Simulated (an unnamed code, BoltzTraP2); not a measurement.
# Carriers in Sr2HN, part 2 of 5

Aim: where do the bands of Sr2HN have their extrema, how heavy are electrons and holes, and what Seebeck coefficient follows?

unnamed code; DFT PBEsol, scalar-relativistic, plane waves, PAW.

So far, gap on the ground-state mesh (eV): step 2 (a first look on a coarse mesh) 1.75.

**3. Relaxing the structure**

Gaps and masses hang on the geometry, which is therefore relaxed at this level first.

Contents of input.yaml:

```yaml
crystal:
  lattice:
    - [1.906749, 1.100862, 6.302261]
    - [-1.906749, 1.100862, 6.302261]
    - [0.0, -2.201724, 6.302261]
  atoms:
    - { symbol: Sr, position: [0.761256, 0.761256, 0.761256] }
    - { symbol: Sr, position: [0.238744, 0.238744, 0.238744] }
    - { symbol: H, position: [1.0, 0.0, 0.0] }
    - { symbol: "N", position: [0.5, 0.5, 0.5] }
kpoints:
  mp_grid: { grid: [9, 9, 9] }
hamiltonian:
  xc: pbesol
scf:
  occupations: { method: gaussian, width: 0.02 }
output:
  forces: true
  stress: true
  eigenvalues: true
  write_density: true
  write_potential: true
  elf: true
  volumetric_format: npy
relax:
  adjacent_minimum: "off"
  f_tol: 0.005
  max_steps: 80
  cell: { stress_tol: 0.05 }
```

On the command line:

```console
$ dft run input.yaml --threads 2 --pin off --max-ram 5120MiB --backend cpu --events-out ev --progress --plain --runs-dir out
```

Numbers of over 12 decimals in the logs are rounded to 6 here.

Log:

```text
[...]
Crystal: 4 atoms, lattice volume = 79.373 Å³
Basis set: ecut = 420 eV, 1533 PW (Γ), FFT grids on a1−a2, a2, −a2+a3, exchange–correlation on 54×90×54 points (8 copies of the dense FFT grid, shifted against one another)
Bands: 17, of which v1, the nominal top of the filled ones, is band 13 counted from 1 (12 counted from 0)
Symmetry: 12 space group operations
[...]
k-points: 85 of 729
[...]
SCF iter   1: F=—  HF=-7381.295722 eV  |F-HF|=—  |Δ(HF+E_count)|=         —  Δρ=9.78e-3  dr2=9.42e-2  ethr=1.77e-3  ⟨swp⟩=10.0  Hψ=10143  notcnv=0
[...]
SCF iter   6: F=-7381.277891 eV  HF=-7381.277891 eV  |F-HF|=1.54e-8  |Δ(HF+E_count)|=   4.17e-7  Δρ=7.19e-6  dr2=4.36e-8  ethr=3.85e-10  ⟨swp⟩=10.4  Hψ=12683  notcnv=0
SCF 1 converged in 6 iterations: F = -7381.277891 eV  dr2 = 4.36e-8
[...]
relax step   1: F+E_penalty+E_count = -7381.27789082 eV  Δ(F+E_penalty+E_count) = +0.000e0 eV  max|allowed force component| = 1.289e-1 eV/Å  Δτ_max = 0.0000 Å  P = -1.770 GPa  Ω = 79.373 Å³  (6 SCF iters, dr2 threshold 1.00e-7 eV, accepted)
Crystal: 4 atoms, lattice volume = 75.045 Å³
Basis set: ecut = 420 eV, 1455 PW (Γ), FFT grids on a1−a2, a2, −a2+a3, exchange–correlation on 54×90×54 points (8 copies of the dense FFT grid, shifted against one another)
[...]
iter 1 solved again at ethr=3.14e-4 eV; its pass at ethr=3.10e-3 eV (dr2=8.16e-2 eV) is discarded
[...]
SCF iter   6: F=-7381.261024 eV  HF=-7381.261024 eV  |F-HF|=1.36e-8  |Δ(HF+E_count)|=   3.91e-7  Δρ=7.41e-6  dr2=2.98e-8  ethr=1.54e-9  ⟨swp⟩=12.0  Hψ=12780  notcnv=0
SCF 2 converged in 6 iterations: F = -7381.261024 eV  dr2 = 2.98e-8
relax step   2: F+E_penalty+E_count = -7381.26102384 eV  Δ(F+E_penalty+E_count) = +1.687e-2 eV  max|allowed force component| = 6.281e-1 eV/Å  Δτ_max = 0.0318 Å  P = +2.540 GPa  Ω = 75.045 Å³  energy of the carried Pulay correction = +3.990e-3 eV  (6 SCF iters, dr2 threshold 4.00e-7 eV, rejected (line search))
Crystal: 4 atoms, lattice volume = 77.290 Å³
Basis set: ecut = 420 eV, 1497 PW (Γ), FFT grids on a1−a2, a2, −a2+a3, exchange–correlation on 54×90×54 points (8 copies of the dense FFT grid, shifted against one another)
[...]
SCF iter   8: F=-7381.292504 eV  HF=-7381.292504 eV  |F-HF|=1.00e-11  |Δ(HF+E_count)|=  2.26e-10  Δρ=1.72e-7  dr2=7.61e-12  ethr=1.00e-12  ⟨swp⟩=7.5  Hψ=8179  notcnv=0
SCF 3 converged in 8 iterations: F = -7381.292504 eV  dr2 = 7.61e-12
relax step   3: F+E_penalty+E_count = -7381.29250441 eV  Δ(F+E_penalty+E_count) = -1.461e-2 eV  max|allowed force component| = 1.227e-1 eV/Å  Δτ_max = 0.0106 Å  P = -0.553 GPa  Ω = 77.290 Å³  energy of the carried Pulay correction = +1.893e-3 eV  (8 SCF iters, accepted)
[...]
relax step   4: F+E_penalty+E_count = -7381.29423411 eV  Δ(F+E_penalty+E_count) = -1.730e-3 eV  max|allowed force component| = 7.573e-2 eV/Å  Δτ_max = 0.0099 Å  P = +0.191 GPa  Ω = 76.664 Å³  energy of the carried Pulay correction = +2.472e-3 eV  (6 SCF iters, dr2 threshold 4.00e-7 eV, accepted)
[...]
relax step   5: F+E_penalty+E_count = -7381.29463548 eV  Δ(F+E_penalty+E_count) = -4.014e-4 eV  max|allowed force component| = 1.955e-3 eV/Å  Δτ_max = 0.0040 Å  P = -0.007 GPa  Ω = 76.783 Å³  energy of the carried Pulay correction = +2.362e-3 eV  (6 SCF iters, dr2 threshold 4.00e-7 eV, accepted)
[...]
relax step   6: F+E_penalty+E_count = -7381.29259669 eV  Δ(F+E_penalty+E_count) = +2.039e-3 eV  max|allowed force component| = 2.027e-3 eV/Å  Δτ_max = 0.0000 Å  P = -0.047 GPa  Ω = 76.783 Å³  stress off target by 5.11e-2 GPa  SCF on the basis re-selected at this cell (its energy is not comparable with the rows above)  (6 SCF iters)
[...]
relax step   7: F+E_penalty+E_count = -7381.29269605 eV  Δ(F+E_penalty+E_count) = -9.936e-5 eV  max|allowed force component| = 2.993e-4 eV/Å  Δτ_max = 0.0009 Å  P = +0.003 GPa  Ω = 76.690 Å³  energy of the carried Pulay correction = +8.552e-5 eV  (6 SCF iters, accepted)
[...]
SCF iter   1: F=—  HF=-7381.292614 eV  |F-HF|=—  |Δ(HF+E_count)|=         —  Δρ=4.64e-6  dr2=6.48e-9  ethr=1.08e-6  ⟨swp⟩=3.1  Hψ=14369  notcnv=0
eigensolver tolerance schedule: the retry pair's looser diagonalisation over-reported the residual by 43212.08 of it (diagonalisation noise at an unbounded share of the residual, at the tolerance the schedule requests for it); recorded, not acted on — ethr = c·dr2/N_el stays at c = 1.0e-1
[...]
SCF iter   2: F=—  HF=-7381.292606 eV  |F-HF|=—  |Δ(HF+E_count)|=   7.70e-6  Δρ=2.67e-6  dr2=5.09e-9  ethr=2.49e-11  ⟨swp⟩=4.3  Hψ=4349  notcnv=0
[...]
SCF iter   6: F=-7381.292606 eV  HF=-7381.292606 eV  |F-HF|=5.46e-12  |Δ(HF+E_count)|=  3.64e-12  Δρ=1.10e-7  dr2=9.62e-12  ethr=1.00e-12  ⟨swp⟩=5.0  Hψ=6696  notcnv=0
SCF 8 converged in 6 iterations: F = -7381.292606 eV  dr2 = 9.62e-12
relax step   8: F+E_penalty+E_count = -7381.29260639 eV  Δ(F+E_penalty+E_count) = +8.966e-5 eV  max|allowed force component| = 2.870e-4 eV/Å  Δτ_max = 0.0000 Å  P = +0.002 GPa  Ω = 76.690 Å³  stress off target by 2.00e-3 GPa  SCF on the basis re-selected at this cell (its energy is not comparable with the rows above)  (6 SCF iters)
[...]
SCF converged after 6 iterations
Free energy (F): -7381.292606 eV
[...]
Internal energy: -7381.292606 eV  (E = F + TS)
E sigma→0 (E₀):  -7381.292606 eV
Fermi energy:    8.026230 eV
[...]
--- Forces (eV/Å), atoms counted from 1 ---
  atom   1  Sr     0.00000000     0.00000000     0.00028698
  atom   2  Sr     0.00000000    -0.00000000    -0.00028698
  atom   3  H     -0.00000000    -0.00000000    -0.00000000
  atom   4  N      0.00000000     0.00000000     0.00000000
  max |Σ_I F_I| component: 1.16e-18 eV/Å
--- Stress (GPa, compression-positive) ---
        0.002004       0.000000      -0.000000
        0.000000       0.002004      -0.000000
       -0.000000      -0.000000       0.001043
  P = ⅓ Tr σ = 0.0017 GPa (0.017 kbar)
--- Band table (eV; the first three rows and the last of 85) ---
  k-point 0: bands = [... 9 lower, 3.5963, 5.4897, 6.8547, 6.8547, 11.5108, 11.7820, 11.8394, 11.8394]
  k-point 1: bands = [... 9 lower, 3.6161, 5.6880, 6.8834, 6.8945, 10.9438, 11.5178, 11.9411, 11.9578]
  k-point 2: bands = [... 9 lower, 3.7891, 6.0966, 6.8335, 6.9781, 10.2888, 10.4940, 11.7989, 12.2042]
  k-point 84: bands = [... 9 lower, 3.4716, 6.4533, 6.7004, 6.9186, 9.6765, 10.7533, 11.9989, 12.2654]
--- Relaxed structure (6 steps of the walk, 5 accepted, 2 SCFs on fresh bases) ---
  F+E_penalty+E_count = -7381.29260639 eV   max|allowed force component| = 2.870e-4 eV/Å   (the final SCF, on the basis selected at the relaxed cell)
  cell:  # Å, volume = 76.6899 Å³
    - [1.883067, 1.087189, 6.243325]
    - [-1.883067, 1.087189, 6.243325]
    - [0, -2.174379, 6.243325]
  atoms:
    - { symbol: Sr, position: [0.760961, 0.760961, 0.760961] }
    - { symbol: Sr, position: [0.239039, 0.239039, 0.239039] }
    - { symbol: H, position: [1.000000, -1.1102230246251565e-16, -5.551115123125783e-17] }
    - { symbol: N, position: [0.500000, 0.500000, 0.500000] }
```

Wall time 27 s (2 threads of Arm Neoverse V2, shared host); peak memory 0.41 GiB.

The steps of the relaxation:

```
step  energy less that of the first step (eV)  largest force component (eV/Å)  pressure (GPa)  volume (Å³)
   1                                   0.0000                          0.1289           -1.77        79.37
   2                                   0.0169                          0.6281            2.54        75.05
   3                                  -0.0146                          0.1227           -0.55        77.29
   4                                  -0.0163                          0.0757            0.19        76.66
   5                                  -0.0167                          0.0020           -0.01        76.78
  6*                                  -0.0147                          0.0020           -0.05        76.78
   7                                  -0.0148                          0.0003            0.00        76.69
  8*                                  -0.0147                          0.0003            0.00        76.69
```

Relaxation steps marked * repeat the geometry before them on a plane-wave basis chosen anew for their cell, so energy and pressure can jump there. Relaxation step 2 was tried and not accepted.

Forces are held to the 12 operations that the run works with; a distortion that breaks them can't arise in this run.

```
conventional cell, symmetrised  before   after  change
                         a (Å)   3.813   3.766  -1.2 %
                         b (Å)   3.813   3.766  -1.2 %
                         c (Å)  18.907  18.730  -0.9 %
              volume (Å³/atom)   19.84   19.17  -3.4 %
```

Final coordinates:

```cif
data_structure
_symmetry_space_group_name_H-M 'P 1'
_symmetry_Int_Tables_number 1
_cell_length_a 6.6111
_cell_length_b 6.6111
_cell_length_c 6.6111
_cell_angle_alpha 33.098
_cell_angle_beta 33.098
_cell_angle_gamma 33.098
_cell_volume 76.69
loop_
_atom_site_label
_atom_site_type_symbol
_atom_site_fract_x
_atom_site_fract_y
_atom_site_fract_z
_atom_site_occupancy
Sr1 Sr 0.76096 0.76096 0.76096 1
Sr2 Sr 0.23904 0.23904 0.23904 1
H3 H 0.00000 0.00000 0.00000 1
N4 N 0.50000 0.50000 0.50000 1
```

Numbers from this step:

* free energy: -7381.2926 eV
* pressure: 0.001684 GPa
* energy per atom: -1845.3232 eV
* volume per atom: 19.17 Å³
* VBM k: 0.2222, 0.4444, -0.3333
* CBM k: 0, 0, 0.4444
* gap on the ground-state mesh: 1.849 eV
* direct gap on the ground-state mesh: 1.879 eV

Valence density in the ac plane of the conventional cell at fractional y = 0.000, with atoms of Sr and H and N within 0.2 Å of it. It is the smooth field of the valence electrons, not physical close to the nuclei.

Ten even steps from '_' (0.0 e/Å³) to '@' (2.8 e/Å³), each cell a mean:
```
::..______________________..
____________________________
____________....____________
____________________________
==--::________________..::--
##@@##--..__________..++%%%%
**++--..______________::==**
____________________________
____________________________
____________________________
....______________________..
@@%%==..____________..::++@@
##**--..______________::==##
______________..____________
____________________________
____________________________
____________________________
####++::____________..--**##
##%%**::____________..==%%%%
::....__________________..::
____________________________
____________....____________
____________________________
--..____________________..::
```
Columns run along a (3.8 Å), rows up along c (18.7 Å), edges of the conventional cell, whose origin can differ from the input's. Atoms in or near the plane, at fractional coordinates: Sr at (0.00, 0.76), Sr at (0.00, 0.24), H at (0.00, 0.00), N at (0.00, 0.50).

Electrostatic potential energy in the ac plane of the conventional cell at fractional y = 0.000, with atoms of Sr and H and N within 0.2 Å of it. With pseudopotentials it is smooth inside the atoms' cores, unlike the true potential.

Values in eV, 24 rows by 14 columns, each cell a mean:
```
 -6   3   9  10   9   8   8   8   8   9   9  10   7  -1
 10   9   9   8   6   4   3   2   3   5   7   8   9  10
  9   9   9   8   6   4   2   2   3   5   7   8   9   9
  8   8   9  10  10  10   9   9   9  10  10   9   9   8
-23 -16  -5   3   8  10  11  11  11   9   6   1  -9 -20
-76 -75 -54 -13   1   7   9   9   8   5  -2 -28 -67 -76
-44 -36 -17  -2   4   7   9   9   8   6   2  -7 -25 -41
  5   5   6   8   9   9  10  10  10   9   8   7   6   5
  9   9   9   9   9   9   8   8   9   9   9   9   9   9
 10  10   9   8   6   4   3   2   3   5   7   8   9  10
  9  10  10   9   6   4   1   1   2   5   8  10  10  10
-43 -28  -5   9  10   9   8   7   8  10  10   5 -14 -37
-28 -17   1  10  10   8   7   6   7   9  10   7  -6 -23
 11  11  10   8   6   3   1   0   1   4   7   9  10  11
 10   9   9   8   7   5   4   4   5   6   7   8   9  10
  9   9   9   9   9   9   9   9   9   9   9   9   9   9
  2   3   5   7   8   9  10  10  10   9   8   6   4   2
-59 -51 -29  -6   3   7   8   9   8   6   0 -14 -40 -56
-73 -69 -46 -10   2   7   9  10   9   6  -1 -24 -59 -72
 -8  -4   1   6   9  10  11  11  11  10   8   4  -1  -6
  9   9   9   9   9   9   8   8   8   9   9   9   9   9
  9   9   8   7   5   3   1   1   2   4   6   8   9   9
 10  10   9   8   7   5   4   4   4   6   7   9   9  10
-18  -2   8  10   9   9   8   8   8   9  10  10   6  -9
```
Columns run along a (3.8 Å; values clipped at the 3rd and 97th percentile), rows up along c (18.7 Å), edges of the conventional cell, whose origin can differ from the input's. Atoms in or near the plane, at fractional coordinates: Sr at (0.00, 0.76), Sr at (0.00, 0.24), H at (0.00, 0.00), N at (0.00, 0.50).

ELF in the ac plane of the conventional cell at fractional y = 0.000, with atoms of Sr and H and N within 0.2 Å of it. It is the smooth field of the valence electrons, not physical close to the nuclei.

Ten even steps from '_' (0.03) to '@' (0.99), each cell a mean:
```
@@@@%%**--________..==##@@@@
--::..____..::::::..____::--
__________..::::::..________
______..::----------::..____
**++==::..--++++==::..--==++
::++####--__....__..++####==
**####++..__________--**####
....____..--++++==::____....
________....::::::..________
::..______..::--::..______..
****==::....----::....--++**
==**##**==..______::++####++
**####**--..______::==**##**
++++--....::====--..__::==++
..________..::::..________..
________..::------::..______
--::..__..::==++--::__..::::
**####**::________..==####**
==**##**::....::....==####++
====::..::==++**++--..::--==
______....::::::::::..______
__________..::--::..________
++==::..__....::....__..--++
@@@@@@##==..______::++%%@@@@
```
Columns run along a (3.8 Å), rows up along c (18.7 Å), edges of the conventional cell, whose origin can differ from the input's. Atoms in or near the plane, at fractional coordinates: Sr at (0.00, 0.76), Sr at (0.00, 0.24), H at (0.00, 0.00), N at (0.00, 0.50).

**4. Tight relaxation**

The runs that follow take small differences, which need a base closer to rest than an ordinary relaxation gives.

Contents of input.yaml:

```yaml
crystal:
  lattice:
    - [1.8830673143, 1.0871894208, 6.2433252622]
    - [-1.8830673143, 1.0871894208, 6.2433252622]
    - [0.0, -2.1743788416, 6.2433252622]
  atoms:
    - { symbol: Sr, position: [0.7609611594, 0.7609611594, 0.7609611594] }
    - { symbol: Sr, position: [0.2390388406, 0.2390388406, 0.2390388406] }
    - { symbol: H, position: [1.0, 0.0, 0.0] }
    - { symbol: "N", position: [0.5, 0.5, 0.5] }
kpoints:
  mp_grid: { grid: [9, 9, 9] }
hamiltonian:
  xc: pbesol
scf:
  occupations: { method: fixed }
output:
  forces: true
  stress: true
  eigenvalues: true
relax:
  adjacent_minimum: "off"
  f_tol: 0.001
  max_steps: 60
  cell: { stress_tol: 0.01 }
```

Log:

```text
[...]
Crystal: 4 atoms, lattice volume = 76.690 Å³
Basis set: ecut = 420 eV, 1497 PW (Γ), FFT grids on a1−a3, a2−a3, a3, exchange–correlation on 54×54×90 points (8 copies of the dense FFT grid, shifted against one another)
Bands: 17, of which v1, the nominal top of the filled ones, is band 13 counted from 1 (12 counted from 0)
Symmetry: 12 space group operations
[...]
cell:  # Å, volume = 76.6899 Å³
    - [1.883067, 1.087189, 6.2433252622]
    - [-1.883067, 1.087189, 6.2433252622]
    - [0.0, -2.174379, 6.2433252622]
  atoms:
    - { symbol: Sr, position: [0.760961, 0.760961, 0.7609611594] }
    - { symbol: Sr, position: [0.2390388406, 0.2390388406, 0.2390388406] }
    - { symbol: H, position: [1.0, 5.551115123125783e-17, 0.0] }
    - { symbol: N, position: [0.5, 0.5, 0.5] }
[key lines of the parts left out:]
SCF converged after 7 iterations
Free energy (F): -7381.292606 eV
Fermi energy:    7.101892 eV
P = ⅓ Tr σ = 0.0017 GPa (0.017 kbar)
```

Wall time 6.4 s (2 threads); peak memory 0.39 GiB; 13 s of CPU time.

Little changed from the start: no atom moved by 0.005 Å and no cell edge by 0.1 %.

This step gave:

```
pressure : 0.001685 GPa
```

**5. Band mesh and path**

A mesh of 18×18×18 points at fixed density shows where the extrema lie and feeds the interpolation.

input.yaml, the sections that differ from step 4:

```yaml
kpoints:
  mp_grid: { grid: [9, 9, 9] }
  band_path:
    path:
      - [[0.0, 0.0, 0.0], [0.5, 0.5, 0.5], [0.8131177, 0.1868823, 0.5]]
      - [[0.5, -0.1868823, 0.1868823], [0.5, 0.0, 0.0], [0.0, 0.0, 0.0], [0.34344115, -0.34344115, 0.0]]
      - [[0.65655885, 0.0, 0.34344115], [0.5, 0.0, 0.5], [0.0, 0.0, 0.0]]
    npoints: 8
scf:
  occupations: { method: gaussian, width: 0.01 }
  n_extra_bands: 10
output:
  eigenvalues: true
  boltztrap: { nscf_kmesh: [18, 18, 18] }
checkpoint:
  read: start.run
  write: ck
  compress: false
  write_wavefunctions: false
  write_every: 100000
# crystal, hamiltonian: as in step 4
# relax: removed
```

Log:

```text
Warning: checkpoint.read: basis.xc_grid differs: saved 2, current 1 (points along each axis for each point of the dense box; where the key is left out runs that use forces, runs that use the stress, dielectric runs by a finite field, finite-displacement phonons, runs of phonons.displacement_patterns under a GGA or a meta-GGA, phonons by method: dfpt, dielectric runs by the response, runs on support functions, runs on [...]
[...]
Crystal: 4 atoms, lattice volume = 76.690 Å³
Basis set: ecut = 420 eV, 1497 PW (Γ), FFT grids on a1−a3, a2−a3, a3
Bands: 23, of which v1, the nominal top of the filled ones, is band 13 counted from 1 (12 counted from 0)
Symmetry: 12 space group operations
[...]
k-points: 85 of 729
[...]
SCF iter   6: F=-7381.292610 eV  HF=-7381.292610 eV  |F-HF|=2.64e-11  |Δ(HF+E_count)|=  8.19e-12  Δρ=2.38e-7  dr2=4.64e-11  ethr=1.00e-12  ⟨swp⟩=1.0  Hψ=4250  notcnv=0
SCF 1 converged in 6 iterations: F = -7381.292610 eV  dr2 = 4.64e-11
[...]
NSCF: frozen V_eff on 59 k-points
[...]
SCF converged after 6 iterations
Free energy (F): -7381.292610 eV
[...]
Internal energy: -7381.292610 eV  (E = F + TS)
E sigma→0 (E₀):  -7381.292610 eV
Fermi energy:    8.026178 eV
[...]
--- Band table (eV; the first three rows and the last of 85) ---
  k-point 0: bands = [... 9 lower, 3.5963, 5.4897, 6.8547, 6.8547, 11.5108, 11.7820, 11.8394, 11.8394, ... 6 higher]
  k-point 1: bands = [... 9 lower, 3.6161, 5.6880, 6.8834, 6.8945, 10.9438, 11.5178, 11.9411, 11.9578, ... 6 higher]
  k-point 2: bands = [... 9 lower, 3.7891, 6.0966, 6.8335, 6.9781, 10.2888, 10.4940, 11.7989, 12.2042, ... 6 higher]
  k-point 84: bands = [... 9 lower, 3.4716, 6.4533, 6.7004, 6.9186, 9.6765, 10.7533, 11.9990, 12.2654, ... 6 higher]
```

Run time: 18 s. Hardware: 2 threads; peak memory 0.65 GiB; 35 s of CPU time.

The electronic bands at the labelled points (eV, zero at the Fermi level of the run; v1 is the highest filled band, c1 the lowest empty one):

```
     point     v4     v3     v2     v1    c1    c2    c3    c4
         Γ  -4.43  -2.54  -1.17  -1.17  3.48  3.76  3.81  3.81
   halfway  -4.58  -2.11  -1.15  -1.15  2.15  3.93  3.93  3.96
         T  -4.70  -1.61  -1.14  -1.14  1.25  3.88  4.01  4.01
   halfway  -4.06  -1.63  -1.42  -0.97  1.63  2.25  3.18  4.13
        H2  -3.41  -1.48  -1.34  -1.01  1.44  1.76  3.04  3.76
jump to H0  -3.41  -1.48  -1.34  -1.01  1.44  1.76  3.04  3.76
   halfway  -3.41  -1.67  -1.18  -1.04  1.11  2.24  2.63  4.77
         L  -3.55  -1.83  -1.02  -0.95  0.83  1.93  3.75  4.69
   halfway  -4.16  -1.84  -1.23  -1.03  2.11  2.27  3.75  4.26
         Γ  -4.43  -2.54  -1.17  -1.17  3.48  3.76  3.81  3.81
   halfway  -4.04  -1.58  -1.30  -1.03  1.97  2.06  3.11  4.39
        S0  -3.39  -1.48  -1.33  -1.03  1.39  1.84  2.98  3.83
jump to S2  -3.39  -1.48  -1.33  -1.03  1.39  1.84  2.98  3.83
   halfway  -3.45  -2.03  -1.02  -1.00  1.30  1.73  3.45  3.94
         F  -3.43  -2.31  -1.01  -1.00  1.12  1.73  3.79  4.84
   halfway  -4.27  -1.62  -1.21  -1.03  1.61  2.60  3.80  4.13
         Γ  -4.43  -2.54  -1.17  -1.17  3.48  3.76  3.81  3.81
```

On this path the gap is indirect, 1.75 eV, with the valence top between T and H2 and the conduction bottom at L. The least direct gap is 1.78 eV.

(Part 2 of 5 ends here.)

[Launcher and loader lines and one remark on files are left out of these logs.]

[Logs are printed without paths, hosts, clocks, repeated set-up lines and the standing remarks that a program may print on its own settings, such as how far it seeks lower states.]

[Hosts, paths, dates, database ids (printed as entryN), source tags and the programs' standing remarks are cut or masked in the printed files.]
